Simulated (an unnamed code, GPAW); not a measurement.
**SnPbSe2 (model structure): second-harmonic generation and kin**

Aim: the second-order susceptibility of SnPbSe2 (model structure), which has no centre of inversion. The structure is a model built here, which may or may not match a known phase. The cell is first relaxed with the unnamed code.

Method: DFT, revPBE, plane-wave PAW (GPAW data sets), scalar-relativistic, independent-particle second-harmonic generation, in GPAW 26.7.0.

## (1) The structure

The cell holds 4 atoms: 1 Pb, 1 Sn and 2 Se. Its edges and angles: a = 4.896 Å, b = 4.145 Å, c = 29.892 Å, α = 90.0°, β = 90.0°, γ = 90.0°. All Ge replaced by Pb in a single layer of SnGeSe2. Vacuum lies along c. The height across the vacuum is the one that the program set for its solve, not the one typed.

## (2) Relaxation

The structure was built or cut out here, so it is relaxed before any spectrum is computed.

This step: DFT, revPBE, plane-wave PAW, default files, scalar-relativistic, relaxation (unnamed code).

The input, input.yaml:

```yaml
crystal:
  lattice:
    - [4.89636634, 0.0, 0.0]
    - [0.0, 4.14531651, 0.0]
    - [0.0, 0.0, 18.90971978]
  atoms:
    - { symbol: Pb, position: [0.48898564, 0.5, 0.58054502] }
    - { symbol: Sn, position: [0.0, 0.0, 0.41945498] }
    - { symbol: Se, position: [0.13241914, 0.0, 0.57037869] }
    - { symbol: Se, position: [0.6019789, 0.5, 0.44323649] }
  periodic: [true, true, false]
kpoints:
  mp_grid: { grid: [5, 6, 1] }
scf:
  occupations: { method: fermi_dirac, width: 0.05 }
hamiltonian:
  xc: revpbe
output:
  forces: true
  stress: true
relax:
  f_tol: 0.02
  max_steps: 50
  cell: {}
```

Started as:

```
$ dft run input.yaml --threads 1 --pin off --max-ram 4096MiB --backend cpu --events-out ev --progress --plain --runs-dir out
```

Numbers of over 12 decimals in the logs are rounded to 6 here.

Log:

```text
[...]
F+E_penalty+E_count = -28896.28326851 eV   max|allowed force component| = 1.717e-2 eV/Å   (the final SCF, on the basis selected at the relaxed cell)
  cell:  # Å, volume = 592.4766 Å³
    - [4.524105, 0, 0]
    - [0, 4.381055, 0]
    - [0, 0, 29.892335]
  atoms:
    - { symbol: Pb, position: [0.535768, 0.500000, 0.365359] }
    - { symbol: Sn, position: [0.017718, 0, 0.272493] }
    - { symbol: Se, position: [0.076054, 0, 0.364400] }
    - { symbol: Se, position: [0.593843, 0.500000, 0.271549] }
[key lines of the parts left out:]
SCF converged after 10 iterations
Free energy (F): -28896.283269 eV
Fermi energy:    -3.741591 eV
P = ½ c Tr σ = -0.0207 N/m
```

Elapsed: 3.7 min, on 1 thread of Arm Neoverse V1, shared host; peak memory 0.72 GiB.

With the open boundary the program solves in a cell lengthened to 29.9 Å along the normal; volumes below are of that cell.

Relaxation path:

| step | energy less that of the first step (eV) | largest force component (eV/Å) | volume (Å³) |
| --- | --- | --- | --- |
| 1 | 0.0000 | 1.5461 | 606.72 |
| 2 | -0.3230 | 0.6344 | 611.44 |
| 3 | -0.3904 | 0.1488 | 615.81 |
| 4 | -0.4050 | 0.0831 | 617.00 |
| 5 | -0.4119 | 0.0939 | 615.98 |
| 6 | -0.4293 | 0.1190 | 607.22 |
| 7 | -0.4381 | 0.0880 | 593.76 |
| 8 | -0.4391 | 0.0363 | 593.78 |
| 9 | -0.4399 | 0.0171 | 592.48 |
| 10* | -0.4398 | 0.0172 | 592.48 |

Relaxation steps marked * repeat the geometry before them on a plane-wave basis chosen anew for their cell, so energy and pressure can jump there.

Forces are held to the 2 operations that the run works with; a distortion that breaks them can't arise in this run.

| cell as run | before | after | change |
| --- | --- | --- | --- |
| a (Å) | 4.896 | 4.524 | -7.6 % |
| b (Å) | 4.145 | 4.381 | +5.7 % |

The atoms that moved most (Å, along periodic axes as changes of fractional coordinates times the final cell, across vacuum about the mean position):

| atom | dx | dy | dz | length |
| --- | --- | --- | --- | --- |
| Se3 | -0.255 | 0.000 | 0.107 | 0.277 |
| Se4 | -0.037 | 0.000 | -0.264 | 0.267 |
| Sn2 | 0.080 | 0.000 | 0.214 | 0.228 |
| Pb1 | 0.212 | 0.000 | -0.057 | 0.219 |

The relaxed structure:

```
Pb Sn Se
1.0
     4.52410    0.00000    0.00000
     0.00000    4.38106    0.00000
     0.00000    0.00000   29.89234
Pb Sn Se
1 1 2
Direct
  0.53577 0.50000 0.36536
  0.01772 0.00000 0.27249
  0.07605 0.00000 0.36440
  0.59384 0.50000 0.27155
```

The relaxation ends with a largest force component of 0.017 eV/Å.

## (3) Ground state

The self-consistent density comes first; it also tells whether there is a gap, which decides the occupations and the need for a Drude term.

This step: DFT, revPBE, plane-wave PAW (GPAW data sets), scalar-relativistic, ground state (GPAW 26.7.0).

The cell differs from the one that the last finished run ended in (c 29.892 → 18.910 Å).

The input, gs.py:

```python
from ase import Atoms
from ase.dft.bandgap import bandgap
from gpaw import GPAW, PW, FermiDirac

atoms = Atoms(['Pb', 'Sn', 'Se', 'Se'],
              cell=[[4.524104566400, 0.000000000000, 0.000000000000],
                    [0.000000000000, 4.381055326100, 0.000000000000],
                    [0.000000000000, 0.000000000000, 18.909719780000]],
              scaled_positions=[[0.535768305500, 0.500000000000, 0.574146574200],
                                [0.017717898100, 0.000000000000, 0.427345146300],
                                [0.076054104100, 0.000000000000, 0.572631492200],
                                [0.593843372400, 0.500000000000, 0.425853425800]],
              pbc=[True, True, False])
atoms.calc = GPAW(mode=PW(400), xc='revPBE', kpts={'size': (5, 5, 1), 'gamma': True},
                  occupations=FermiDirac(0.05), maxiter=150, txt='gs.txt')
print('energy (eV)', atoms.get_potential_energy())
print('Fermi level (eV)', atoms.calc.get_fermi_level())
print('valence electrons', atoms.calc.get_number_of_electrons())
print('gap (eV)', bandgap(atoms.calc, output=None)[0])
print('direct gap (eV)', bandgap(atoms.calc, direct=True, output=None)[0])
atoms.calc.write('gs.gpw')
```

Started as:

```
$ OMP_NUM_THREADS=1 python gs.py
```

Log:

```text
__  _  _
 | _ |_)|_||  |
 |__||  | ||/\| - 26.7.0

Versions:
  Python: 3.12.14
  ASE:    3.29.0
  Numpy:  2.5.5
  Scipy:  1.18.1
  Libxc:  7.0.0

Input parameters:
  mode=PW(ecut=400.0),
  kpts=MonkhorstPack(size=(5, 5, 1), gamma=True),
  maxiter=150,
  occupations=Occupations(name='fermi-dirac', width=0.05, fixmagmom=False),
  xc=XC(name='revPBE')

Diagonalizing LCAO Hamiltonian
Converting LCAO to pw mode
[...]
|         24 |         2.940 |     0.000 |
|         25 |         3.224 |     0.000 |

Gap: 1.237 eV
Transition (v -> c):
  (s=0, k=6, n=19, [0.40, 0.00, 0.00]) -> (s=0, k=2, n=20, [0.00, 0.40, 0.00])
Direct/indirect transitions are different
Direct gap: 1.263 eV
Transition at: (s=0, k=6, n=19, [0.40, 0.00, 0.00])
vacuum-level: 3.009  # V

--- standard output ---
energy (eV) -15.350069
Fermi level (eV) -0.765966
valence electrons 40.0
gap (eV) 1.237234
direct gap (eV) 1.263177
[key lines of the parts left out:]
Converged in 11 steps
Free energy:     -15.350069
dipole moment: (-23.478985, -30.935457, 0.075974)  # |e|*Ang
```

This step gave:

```
energy                 : -15.35 eV
Fermi energy           : -0.7660 eV
gap on the k-mesh      : 1.237 eV
direct gap on the mesh : 1.263 eV
electrons              : 40
```

There is a gap, 1.24 eV on this mesh (points off the mesh can give less).

## (4) Momentum matrix elements

Second-order sums need momentum matrix elements between all pairs of bands on a mesh that isn't folded by the point group.

This step: DFT, revPBE, plane-wave PAW (GPAW data sets), scalar-relativistic, bands at fixed density, momentum matrix elements (GPAW 26.7.0).

The input, nlo.py:

```python
from ase.dft.bandgap import bandgap
from gpaw import GPAW, FermiDirac
from gpaw.nlopt.matrixel import make_nlodata

calc = GPAW('gs.gpw').fixed_density(kpts={'size': (12, 12, 1), 'gamma': True}, nbands=42, convergence={'bands': 36},
                                    occupations=FermiDirac(0.001), symmetry={'point_group': False, 'time_reversal': True}, txt='nlo.txt')
print('gap (eV)', bandgap(calc, output=None)[0])
print('direct gap (eV)', bandgap(calc, direct=True, output=None)[0])
print('top band over the Fermi level (eV)', min(calc.get_eigenvalues(kpt=k)[35] for k in range(len(calc.get_ibz_k_points()))) - calc.get_fermi_level())
calc.write('nlo.gpw', mode='all')
make_nlodata('nlo.gpw', ni=0, nf=36).write('mml.npz')
```

Started as:

```
$ OMP_NUM_THREADS=1 python nlo.py
```

Log:

```text
Diagonalizing LCAO Hamiltonian
Converting LCAO to pw mode
convergence criteria:
- Maximum integral of absolute [eigenst]ate change: 4e-08 eV^2 / valence electron
maximum number of iterations: 150

SCF iterations
|iter     |      energy | eigst |  dens |
|iter:   1||             | +2.57 |       |
|iter:   2||             | +1.42 |       |
|iter:   3||             | +0.88 |       |
[...]
|iter:  14||             | -6.75 |       |
|iter:  15||             | -7.23 |       |
|iter:  16||             | -7.68c|       |
SCF steps: 16
  __  _  _
 | _ |_)|_||  |
[...]
Versions:
  Python: 3.12.14
  ASE:    3.29.0
  Numpy:  2.5.5
  Scipy:  1.18.1
  Libxc:  7.0.0

Input parameters:
  mode=PW(ecut=400.0),
  convergence={'bands': 36},
  gpts=array([21, 21, 90]),
  kpts=MonkhorstPack(size=(12, 12, 1), gamma=True),
  maxiter=150,
  nbands=42,
  occupations=Occupations(name='fermi-dirac', width=0.001, fixmagmom=False),
  parallel={},
  symmetry=Symmetry(point_group=False),
  xc=XC(name='revPBE')

--- standard output ---
gap (eV) 1.187003
direct gap (eV) 1.217394
top band over the Fermi level (eV) 7.521296
Calculating momentum matrix elements for spin channel 0.
```

Numbers from this step:

```
direct gap on the mesh : 1.217 eV
```

## (5) Second-harmonic generation

The second-order response, which needs sums over three bands.

This step: DFT, revPBE, plane-wave PAW (GPAW data sets), scalar-relativistic, independent-particle second-harmonic generation (GPAW 26.7.0).

The input, shg.py:

```python
import numpy as np
from gpaw.mpi import world
from gpaw.nlopt.basic import NLOData
from gpaw.nlopt.shg import get_shg

nlodata = NLOData.load('mml.npz', comm=world)
w = np.linspace(0.05, 6, 121)
for pol in ['xxx', 'xxz', 'xyy', 'xzz']:
    x = get_shg(nlodata, freqs=w, eta=0.1, pol=pol, eshift=0, gauge='lg', out_name=f'shg_{pol}.npy')
    np.savetxt(f'shg_{pol}.txt', np.c_[w, x[1].real * 1e12, x[1].imag * 1e12], fmt='%.5g', header='eV, Re and Im chi(2) in pm/V')
```

Started as:

```
$ OMP_NUM_THREADS=1 python shg.py
```

Log:

```text

--- standard output ---
Calculating SHG spectrum (in 1 cores).
Calculation in the lg gauge for element xxx.

Calculating SHG spectrum (in 1 cores).
Calculation in the lg gauge for element xxz.

Calculating SHG spectrum (in 1 cores).
Calculation in the lg gauge for element xyy.

Calculating SHG spectrum (in 1 cores).
Calculation in the lg gauge for element xzz.
```

This step gave:

| Item | Value |
| --- | --- |
| largest chi(2) component at low energy | 717.8 nm pm/V |
| largest chi(2) at a resonance | 2992 nm pm/V |

Sum at mesh points, not converged in k. Table of |χ(2)(−2ω;ω,ω)| by pump photon energy; values in nm pm/V:

| pump photon energy (eV) | xxx | xxz | xyy | xzz |
| --- | --- | --- | --- | --- |
| 0.25 | 38.2 | 130 | 882 | 22.2 |
| 0.50 | 58.4 | 227 | 2018 | 41.3 |
| 0.75 | 88.9 | 287 | 1762 | 24.4 |
| 1.00 | 58.1 | 489 | 1364 | 16.0 |
| 1.25 | 660 | 498 | 1080 | 17.5 |
| 1.50 | 399 | 456 | 224 | 18.4 |
| 1.75 | 342 | 99.6 | 467 | 24.7 |
| 2.00 | 123 | 59.3 | 352 | 23.3 |
| 2.25 | 265 | 19.8 | 398 | 14.9 |
| 2.50 | 142 | 67.4 | 261 | 25.6 |
| 2.75 | 21.3 | 34.5 | 27.8 | 24.0 |
| 3.00 | 43.8 | 20.0 | 30.7 | 26.3 |
| 3.25 | 23.9 | 8.75 | 47.5 | 35.3 |
| 3.50 | 58.1 | 16.6 | 53.8 | 43.1 |
| 3.75 | 45.9 | 13.1 | 119 | 47.4 |
| 4.00 | 65.9 | 24.5 | 74.9 | 55.2 |
| 4.25 | 64.3 | 26.9 | 17.3 | 40.2 |
| 4.50 | 41.9 | 19.2 | 38.2 | 26.0 |
| 4.75 | 11.2 | 28.7 | 19.0 | 62.6 |
| 5.00 | 1.31 | 18.3 | 6.81 | 37.4 |
| 5.25 | 20.3 | 11.1 | 38.5 | 33.9 |
| 5.50 | 13.1 | 10.8 | 35.8 | 5.62 |
| 5.75 | 5.14 | 9.53 | 27.2 | 16.3 |
| 6.00 | 10.6 | 12.0 | 27.4 | 11.4 |

## (6) Shift current

Without inversion, absorption moves charge within the cell, which gives a direct current under uniform light.

This step: DFT, revPBE, plane-wave PAW (GPAW data sets), scalar-relativistic, independent-particle shift current (GPAW 26.7.0).

The input, shift.py:

```python
import numpy as np
from gpaw.mpi import world
from gpaw.nlopt.basic import NLOData
from gpaw.nlopt.shift import get_shift

nlodata = NLOData.load('mml.npz', comm=world)
w = np.linspace(0.0, 8, 121)
for pol in ['xxx', 'xxz', 'xyy', 'xzz']:
    x = get_shift(nlodata, freqs=w, eta=0.1, pol=pol, eshift=0, Etol=0.01, out_name=f'shift_{pol}.npy')
    np.savetxt(f'shift_{pol}.txt', np.c_[w, x[1].real * 1e6], fmt='%.5g', header='eV, sigma in uA/V^2')
```

Started as:

```
$ OMP_NUM_THREADS=1 python shift.py
```

Log:

```text

--- standard output ---
Calculating shift current (in 1 cores).
Calculation for element xxx.

Calculating shift current (in 1 cores).
Calculation for element xxz.

Calculating shift current (in 1 cores).
Calculation for element xyy.

Calculating shift current (in 1 cores).
Calculation for element xzz.
```

This step gave:

* largest shift conductivity in size: 87.47 nm uA/V²

Sum at mesh points, not converged in k. The shift-current conductivity by photon energy; values in nm uA/V²:

| photon energy (eV) | xxx | xxz | xyy | xzz |
| --- | --- | --- | --- | --- |
| 0.0 | 0 | 0 | 0 | 0 |
| 0.5 | 0.403 | 0.170 | -0.757 | -0.0129 |
| 1.0 | 1.84 | 0.628 | -2.75 | -0.0783 |
| 1.5 | 43.7 | -9.16 | -34.7 | -2.23 |
| 2.0 | -37.5 | 12.8 | -46.2 | 3.68 |
| 2.5 | 42.6 | 31.7 | -49.0 | -2.56 |
| 3.0 | 33.5 | 22.5 | 31.5 | -5.76 |
| 3.5 | 13.3 | 0.548 | -8.52 | 4.56 |
| 4.0 | -10.2 | 4.98 | 0.888 | 10.1 |
| 4.5 | 11.4 | 12.7 | 27.2 | 4.23 |
| 5.0 | -2.32 | 16.4 | 9.30 | -32.6 |
| 5.5 | -0.275 | 1.31 | 11.4 | -3.36 |
| 6.0 | -5.47 | -2.45 | 15.4 | -0.973 |
| 6.5 | -0.209 | 4.31 | 4.90 | -1.68 |
| 7.0 | -7.62 | 1.41 | 1.08 | -2.35 |
| 7.5 | -7.72 | 0.0757 | 1.03 | 4.92 |
| 8.0 | -5.98 | 1.07 | 10.4 | 3.73 |

## (7) Broadening in the shift current, 0.2 eV

The broadening is typed; it stands in for lifetimes and for the finite mesh, and it sets peak heights.

The input, shift.py:

```python
import numpy as np
from gpaw.mpi import world
from gpaw.nlopt.basic import NLOData
from gpaw.nlopt.shift import get_shift

nlodata = NLOData.load('mml.npz', comm=world)
w = np.linspace(0.0, 8, 121)
for pol in ['xxx', 'xxz']:
    x = get_shift(nlodata, freqs=w, eta=0.2, pol=pol, eshift=0, Etol=0.01, out_name=f'shift_{pol}.npy')
    np.savetxt(f'shift_{pol}.txt', np.c_[w, x[1].real * 1e6], fmt='%.5g', header='eV, sigma in uA/V^2')
```

Started as:

```
$ OMP_NUM_THREADS=1 python shift.py
```

Log:

```text

--- standard output ---
Calculating shift current (in 1 cores).
Calculation for element xxx.

Calculating shift current (in 1 cores).
Calculation for element xxz.
```

This step gave:

* largest shift conductivity in size: 52.33 nm uA/V²

Sum at mesh points, not converged in k. Table of shift-current conductivity by photon energy; values in nm uA/V²:

| photon energy (eV) | xxx | xxz |
| --- | --- | --- |
| 0.0 | 0 | 0 |
| 0.5 | 0.781 | 0.336 |
| 1.0 | 3.32 | 0.986 |
| 1.5 | 22.5 | -1.50 |
| 2.0 | -12.9 | 13.4 |
| 2.5 | 35.0 | 27.2 |
| 3.0 | 34.5 | 23.3 |
| 3.5 | 9.49 | 6.22 |
| 4.0 | -4.81 | 5.12 |
| 4.5 | 2.55 | 11.0 |
| 5.0 | -1.68 | 12.8 |
| 5.5 | -1.27 | 2.13 |
| 6.0 | -4.11 | -1.12 |
| 6.5 | -1.60 | 3.14 |
| 7.0 | -5.56 | 1.21 |
| 7.5 | -6.36 | 0.569 |
| 8.0 | -5.15 | 2.13 |

## (8) Results

| Item | Value |
| --- | --- |
| largest chi(2) component at low energy (second-harmonic generation, xyy) | 718 nm pm/V |
| largest shift conductivity in size (shift current) | 87.5 nm uA/V² |
| largest shift conductivity in size (broadening in the shift current, 0.2 eV) | 52.3 nm uA/V² |

The largest component at low energy is 718 nm pm/V; the highest resonance of the components run reaches 2992 nm pm/V on the program's fine grid, a height that hangs on mesh and broadening. Heights and fine structure depend on the k-mesh and the broadening typed. These are independent-particle sums without local fields or excitons, and a gap that is too small makes χ(2) too large. The scripts print values over the cell's volume; the tables give them times the cell height, 1.89 nm. Spin-orbit coupling is left out although heavy atoms are present.

[Machine, clock and banner lines and Python warnings are left out of the logs.]

[Logs are printed without paths, hosts, clocks, repeated set-up lines and the standing remarks that a program may print on its own settings, such as how far it seeks lower states.]

[Hosts, paths, dates, database ids (printed as entryN), source tags and the programs' standing remarks are cut or masked in the printed files.]
